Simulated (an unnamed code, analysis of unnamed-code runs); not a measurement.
# AlN (F-43m): V_Al, q = −1, part 2 of 2

How does the lattice of AlN (F-43m) respond to V_Al at charge −1, and which states lie at the filling edge? The model is a cell of 54 host atoms with 1 Al taken out.

unnamed code; plane-wave PAW DFT, PBE; relaxation and single points of a defect supercell at fixed charge in a uniform background.

So far: Starting point; Relaxation, PBE.

## 3. Single point on the relaxed structure

Level of this step: plane-wave PAW DFT, PBE; single point of a charged defect supercell on the structure relaxed with PBE; PAW set soft_1 (unnamed code).

Defect states can disperse in a cell of this size, so the energy is taken again at a 2×2×2 shifted mesh, on the relaxed structure. This run also reports how far each state near the gap is spread.

The sampling is now a 2×2×2 shifted mesh.

File qm1.point/input.yaml:

```yaml
crystal:
  checkpoint: "../qm1.relax_smeared.run"
  host: checkpoint
total_charge: -1
basis:
  ecutwfc: 420
  xc_grid: 2
hamiltonian:
  xc: pbe
  pseudopotentials: { kind: paw, paw: { folder: soft_1 } }
kpoints:
  mp_grid: { grid: [2, 2, 2], shift: [0.5, 0.5, 0.5] }
scf:
  occupations: { method: fermi_dirac, width: 0.01 }
  max_iter: 80
output:
  forces: true
  eigenvalues: true
  charged_corrections:
    epsilon: 4.64
    static_epsilon: 8.51
    defect_position: [0.333333, 0.666667, 0.666667]
  eigenstates: { localisation: true }
  populations: true
  band_densities: [{ bands: [v1, v1] }, { bands: [c1, c1] }]
  write_density: true
  write_potential: true
  volumetric_format: npy
  elf: true
checkpoint:
  read: "../qm1.relax_smeared.run"
  write: "../qm1.point.run"
  compress: false
  write_wavefunctions: false
  write_every: 100000
```

Command:

```sh
$ dft run input.yaml --threads 4 --pin off --max-ram 7536MiB --backend cpu --events-out ev --progress --plain --runs-dir out
```

Numbers of over 12 decimals in the logs are rounded to 6 here.

Output:

```text
[...]
Warning: at least one further symmetry operation maps every atom of the structure, as the run holds it, onto an atom to within 2.57e-5 (fractional), and is not used: no operation is sought that the atoms, as the run holds them, miss by more than 2.00e-5, [...]
crystal.checkpoint: the structure is that of <dir>, a `relax` run, at its step 5: its result, under pbe at a charge of -1 e; 53 atoms read, 0 with a starting moment; crystal.structure_sha256 for this input is
[...]
Crystal: 53 atoms, lattice volume = 575.972 Å³
Basis set: ecut = 420 eV, 11191 PW (Γ), exchange–correlation on 128×128×128 points (8 copies of the dense FFT grid, shifted against one another)
Bands: 160, of which v1, the nominal top of the filled ones, is band 107 counted from 1 (106 counted from 0)
Symmetry: 1 space group operations
[...]
k-points: 4 of 8 (time reversal used)
[...]
Stability of the state it starts from, as read at its close in the unpolarized treatment: not read negative (Ritz values of 1 − χ₀K, real part plus size of imaginary part, from 1.1 to 1.2, by its mixing steps under no symmetry)
[...]
iter 1 solved again at ethr=6.14e-4 eV; its pass at ethr=3.10e-3 eV (dr2=1.31e0 eV) is discarded
[...]
SCF iter  11: F=-24399.752684 eV  HF=-24399.752684 eV  |F-HF|=3.19e-8  |Δ(HF+E_count)|=   9.94e-9  Δρ=2.23e-6  dr2=4.13e-8  ethr=4.67e-11  ⟨swp⟩=15.5  Hψ=5042  notcnv=0
SCF 1 converged in 11 iterations: F = -24399.752684 eV  dr2 = 4.13e-8
[...]
SCF converged after 11 iterations
Free energy (F): -24399.752684 eV
[...]
Internal energy: -24399.731325 eV  (E = F + TS)
E sigma→0 (E₀):  -24399.742004 eV
Entropy (-TS):   -0.021359 eV (-0.403 meV/atom)
Fermi energy:    7.339877 eV
[...]
--- Forces (eV/Å), atoms counted from 1 ---
  atom   1  Al    -0.01566009     0.00168224     0.00229162
  atom   2  N      0.00881625    -0.00068013    -0.00082069
  [... 2 atoms left out ...]
  atom   5  Al    -0.00027472     0.00090878     0.03735264
  [... 12 atoms left out ...]
  atom  18  N     -0.14814392     0.14339136     0.14341892
  [... 2 atoms left out ...]
  atom  21  Al     0.03443265     0.00008401     0.00009385
  [... 1 atom left out ...]
  atom  23  Al    -0.01537147     0.04588333    -0.01512497
  [... 6 atoms left out ...]
  atom  30  N      0.14366979    -0.14797679     0.14401118
  atom  31  Al    -0.01723176    -0.01689876     0.04541636
  [... 2 atoms left out ...]
  atom  34  N      0.14319723     0.14359997    -0.14844013
  atom  35  N     -0.12328749    -0.12311309    -0.12432110
  [... 14 atoms left out ...]
  atom  50  Al    -0.00045247     0.03337002     0.00067047
  [... 1 atom left out ...]
  atom  52  Al     0.04572281    -0.01566016    -0.01535632
  [... 1 atom left out ...]
  max |Σ_I F_I| component: 4.67e-5 eV/Å
--- Charged-cell corrections in eV (Makov–Payne, q = -1.000 e, ε = 4.640 of the electrons, 8.510 with the ions) ---
[...]
E_corr1          = +0.538654  (monopole, q²α_M/2εL)
  F Makov-Payne    = n/a  (the rows are of the electrons' constant alone; dft place-levels tells what screens the charge)
[...]
--- Band table (eV) ---
[...]
[... further k-points left out ...]
--- Löwdin populations: 53 sites ---
  site symbol       q [e]
     0     Al      1.9580
     1      N      5.9973
  [... 2 atoms left out ...]
     4     Al      1.9543
  [... 12 atoms left out ...]
    17      N      5.8898
  [... 2 atoms left out ...]
    20     Al      1.9543
  [... 1 atom left out ...]
    22     Al      1.9545
  [... 6 atoms left out ...]
    29      N      5.8898
    30     Al      1.9545
  [... 2 atoms left out ...]
    33      N      5.8898
    34      N      5.8972
  [... 14 atoms left out ...]
    49     Al      1.9543
  [... 1 atom left out ...]
    51     Al      1.9545
  [... 1 atom left out ...]
  spilling = 0.007513 (of n_electrons = 214.000000)
--- Band densities, each state counted as filled ---
  window                                       electrons  max residual (eV)  cut levels
  bands: [v1, v1]                               2.000000             8.1e-9           1
  bands: [c1, c1]                               2.000000             8.1e-9           1
```

The job ended after 26 s (4 threads of Arm Neoverse V2, shared host; peak memory 1.9 GiB).

Under PBE at a 2×2×2 shifted mesh the largest force component on this structure is 0.15 eV/Å, so it isn't at rest in these settings.

States next to the filling edge at the first k-point, on the run's own zero (eigenstates.tsv). The participation number counts the atoms that a state is spread over, of 53; bands count from 0.

| spin | band | energy (eV) | occupation | participation | largest share on | share |
| --- | --- | --- | --- | --- | --- | --- |
| both | 100 | 6.050 | 2.00 | 21.9 | N41 | 0.08 |
| both | 101 | 6.088 | 2.00 | 25.6 | N35 | 0.08 |
| both | 102 | 6.089 | 2.00 | 25.6 | N35 | 0.08 |
| both | 103 | 6.219 | 2.00 | 28.4 | N35 | 0.08 |
| both | 104 | 6.219 | 2.00 | 28.4 | N35 | 0.08 |
| both | 105 | 7.185 | 2.00 | 3.0 | N35 | 0.56 |
| both | 106 | 7.364 | 0.17 | 4.0 | N30 | 0.39 |
| both | 107 | 7.364 | 0.17 | 4.0 | N34 | 0.45 |
| both | 108 | 10.839 | 0.00 | 46.3 | Al36 | 0.04 |
| both | 109 | 10.960 | 0.00 | 47.0 | Al9 | 0.03 |
| both | 110 | 10.960 | 0.00 | 47.0 | Al11 | 0.03 |

Valence electrons by atom (Löwdin), nearest atoms first, with the excess over far atoms of the same element, which can also hold differences between inequivalent host sites (the log counts sites from 0):

| atom | distance from the centre (Å) | electrons | excess |
| --- | --- | --- | --- |
| N35 | 2.14 | 5.897 | -0.095 |
| N34 | 2.14 | 5.890 | -0.102 |
| N18 | 2.14 | 5.890 | -0.102 |
| N30 | 2.14 | 5.890 | -0.102 |
| Al23 | 3.10 | 1.955 | -0.004 |
| Al52 | 3.10 | 1.955 | -0.004 |
| Al21 | 3.10 | 1.954 | -0.004 |
| Al50 | 3.10 | 1.954 | -0.004 |

Valence density in the ac plane at fractional y = 0.667, through the centre, with atoms of Al within 0.45 Å of it. It is the smooth field of the valence electrons, not physical close to the nuclei.

Values in e/Å³, 13 rows by 16 columns, each cell a mean:
```
0.1 0.1 0.1 0.1 0.1 0.1 0.2 0.2 0.1 0.1 0.1 0.1 0.2 0.1 0.1 0.1
0.5 0.5 0.2 0.1 0.1 0.2 0.5 0.4 0.2 0.1 0.2 0.5 0.4 0.2 0.1 0.2
0.6 0.9 0.4 0.1 0.0 0.1 0.5 0.9 0.5 0.2 0.2 0.7 1.2 0.6 0.2 0.2
0.3 0.6 0.4 0.1 0.0 0.0 0.1 0.4 0.5 0.3 0.1 0.3 0.8 0.7 0.4 0.1
0.1 0.2 0.1 0.1 0.0 0.0 0.0 0.1 0.1 0.2 0.1 0.1 0.2 0.2 0.2 0.1
0.3 0.3 0.2 0.1 0.0 0.1 0.1 0.1 0.0 0.1 0.2 0.3 0.3 0.1 0.1 0.2
0.5 1.0 0.6 0.2 0.1 0.2 0.4 0.4 0.2 0.1 0.2 0.7 0.9 0.4 0.2 0.2
0.3 0.9 1.0 0.5 0.2 0.2 0.6 0.9 0.6 0.2 0.2 0.5 1.1 0.9 0.3 0.1
0.1 0.3 0.4 0.3 0.1 0.1 0.2 0.5 0.5 0.3 0.1 0.1 0.3 0.4 0.3 0.1
0.2 0.2 0.1 0.1 0.1 0.2 0.2 0.2 0.1 0.1 0.2 0.2 0.2 0.1 0.1 0.1
0.5 0.7 0.4 0.1 0.1 0.3 0.7 0.5 0.2 0.1 0.2 0.6 0.7 0.3 0.1 0.2
0.4 1.1 1.0 0.4 0.2 0.3 0.9 1.2 0.6 0.2 0.2 0.6 1.2 0.8 0.3 0.2
0.1 0.4 0.6 0.4 0.2 0.1 0.3 0.6 0.5 0.2 0.1 0.2 0.5 0.5 0.3 0.1
```
Columns run along a (9.3 Å), rows up along c (9.3 Å). Atoms in or near the plane, at fractional coordinates: Al at (0.00, 0.00), Al at (0.00, 0.33), Al at (0.00, 0.67), Al at (0.33, 0.00), Al at (0.33, 0.33), Al at (0.67, 0.00), Al at (0.67, 0.33), Al at (0.67, 0.67).

Electrostatic potential energy in the ac plane at fractional y = 0.667, through the centre, with atoms of Al within 0.45 Å of it. With pseudopotentials it is smooth inside the atoms' cores, unlike the true potential.

Values in eV, 13 rows by 16 columns, each cell a mean:
```
 5 -5  5  8 -1  3 -2  1  9  2  0  1 -4  8  6 -2
 2  2  8 11 10  5  1  5  9  9  6  1  3  8  9  8
 5  2 10 13 13 13  9  2  6  3  3  4 -3  6  4  2
 0  2 10 13 14 14 13 10  5 -4  3 -2  1  4 -3  1
11 -4  7 12 14 14 14 13 10 -1  6  5 -2  8  3  0
-2 -3  6 10 12 13 14 13 11  8  1 -3  0  8  9  4
 7  0  6  7  6 10 10 10 10  6  7  5  1  7  7  6
-2 -1  0  1 -5 -2  2  2  4 -5 -3 -1 -2  2 -2 -4
11 -3  7  4 -1 13 -1  4  7 -2 11  4  0  8  0  5
-2 -5  5  8  2 -2 -5  2  9  6 -1 -3 -3  7  7 -1
 6  2  7  8  8  7  3  6  9  8  8  5  4  8  8  8
 2 -3 -1  3 -3  0  0 -4  5 -2 -2  2 -5  3  1 -3
 5 -1  6  2 -1  8 -2  5  5 -4  9  0  2  6 -2  5
```
Columns run along a (9.3 Å; values clipped at the 3rd and 97th percentile), rows up along c (9.3 Å). Atoms in or near the plane, at fractional coordinates: Al at (0.00, 0.00), Al at (0.00, 0.33), Al at (0.00, 0.67), Al at (0.33, 0.00), Al at (0.33, 0.33), Al at (0.67, 0.00), Al at (0.67, 0.33), Al at (0.67, 0.67).

ELF in the ac plane at fractional y = 0.667, through the centre, with atoms of Al within 0.45 Å of it. It is the smooth field of the valence electrons, not physical close to the nuclei.

Ten even steps from '_' (0.02) to '@' (0.83), each cell a mean:
```
____..--==++--________..--====::________::====--..__
----::..........::------::........::----::......::--
%%@@%%++::____..++%%@@%%**--....--**@@@@##--..__::**
@@@@@@%%++..__..==%%@@@@@@##--..--##@@@@@@##==..::**
@@@@@@@@##--____::**@@@@@@@@##--::**@@@@@@@@##==::++
##@@@@@@%%++..____--##%%@@@@@@==..==%%@@@@@@@@##::::
::##@@@@%%++::____..--**%%@@@@++____++@@@@@@@@%%::__
....++##**==..________::++####--__....==##%%%%##::__
____..----::____________..::--::________--======..__
------::..____________________....::----::........::
##@@%%**--..____::--==--::____..--##%%%%##==..__..==
%%@@@@@@##--....==**####**==....==##@@@@@@##==....==
%%@@@@@@@@##--..==%%@@@@@@%%++..--##@@@@@@@@%%==..==
##@@@@@@@@@@++..::##@@@@@@@@%%--..++@@@@@@@@@@##::..
::##@@@@@@@@**____--%%@@@@@@@@==__..++@@@@@@@@%%::__
....**%%%%%%**__....--%%%%%%%%++__....==##%%%%##::__
____..--====--________--++****--________--======..__
------::........::----::::::::::..::----::........::
%%@@%%**--..__::++%%@@##==::__..::**%%@@##==..__..==
%%@@@@@@##--..::**%%@@@@%%++::..--**@@@@@@##==....==
%%@@@@@@@@##--::++%%@@@@@@%%++::::##@@@@@@@@%%==..==
##@@@@@@@@@@++..--%%@@@@@@@@%%--..++@@@@@@@@@@##::..
::##@@@@@@@@**____--%%@@@@@@@@==____++@@@@@@@@%%::__
....**%%%%%%**__..__--##%%%%%%==__..__==%%%%%%##::__
```
Columns run along a (9.3 Å), rows up along c (9.3 Å). Atoms in or near the plane, at fractional coordinates: Al at (0.00, 0.00), Al at (0.00, 0.33), Al at (0.00, 0.67), Al at (0.33, 0.00), Al at (0.33, 0.33), Al at (0.67, 0.00), Al at (0.67, 0.33), Al at (0.67, 0.67).

From the caveats of place-levels on the PBE run of this state at a 2×2×2 shifted mesh, each cut to its opening words:

- charge −1: its alignment with the host at atomic sites is doubtful: the mean over the far sites moves by +0.1178 eV from their farther parts to their nearer, more than [...]

## 4. What came out

* charge: −1
* total moment: none, the run has no spin polarisation
* energy over the lowest state of this charge, uncorrected: 0.40 eV
* energy gained in the first finished relaxation of this state as set up: 2.71 eV, from the randomly displaced start
* largest displacement from the ideal sites: 0.23 Å
* atoms nearest to the centre: N 2.14, N 2.14, N 2.14, N 2.14, Al 3.10, Al 3.10, Al 3.10, Al 3.10, Al 3.10, Al 3.10, Al 3.10, Al 3.10, Al 3.11, Al 3.11 Å
* correction by place-levels, image charge and alignment (PBE): 0.65 eV
* states at the filling edge: filled in part

**Reading.** At charge −1 the cell relaxes by 2.71 eV from its start (a figure that depends in part on that start) in its first finished relaxation; after the last one (PBE) atoms stand up to 0.23 Å from the ideal sites. place-levels (PBE) holds charge −1 at 2 μB (lowest) and 0 μB (0.41 eV over the lowest), and puts (0/−1) at 1.18 eV above the valence top, with a gap of 3.31 eV. Another run of this charge, with another spin or start, lies 0.40 eV lower under PBE at a 2×2×2 shifted mesh, so this is not the ground state. The energy fell by 2.708 eV from the randomly displaced start; against the sites as typed, N34 ends farthest off, by 0.23 Å, once the mean shift is taken out. Under PBE at a 2×2×2 shifted mesh, some levels at the filling edge are filled in part, under a smearing of 0.01 eV. What this leaves open: PBE makes the gap too small and tends to spread out bound carriers; force components of up to 0.15 eV/Å remain in a run at the final settings.

[Logs are printed without paths, hosts, clocks, repeated set-up lines and the standing remarks that a program may print on its own settings, such as how far it seeks lower states.]

[Hosts, paths, dates, database ids (printed as entryN), source tags and the programs' standing remarks are cut or masked in the printed files.]

[A defect's name tells the site on which it was built; relaxed atoms can leave that site.]

[For some hosts the program warned that the k-mesh of the response run may be too coarse for force constants and the static dielectric constant; such warnings are not shown here.]
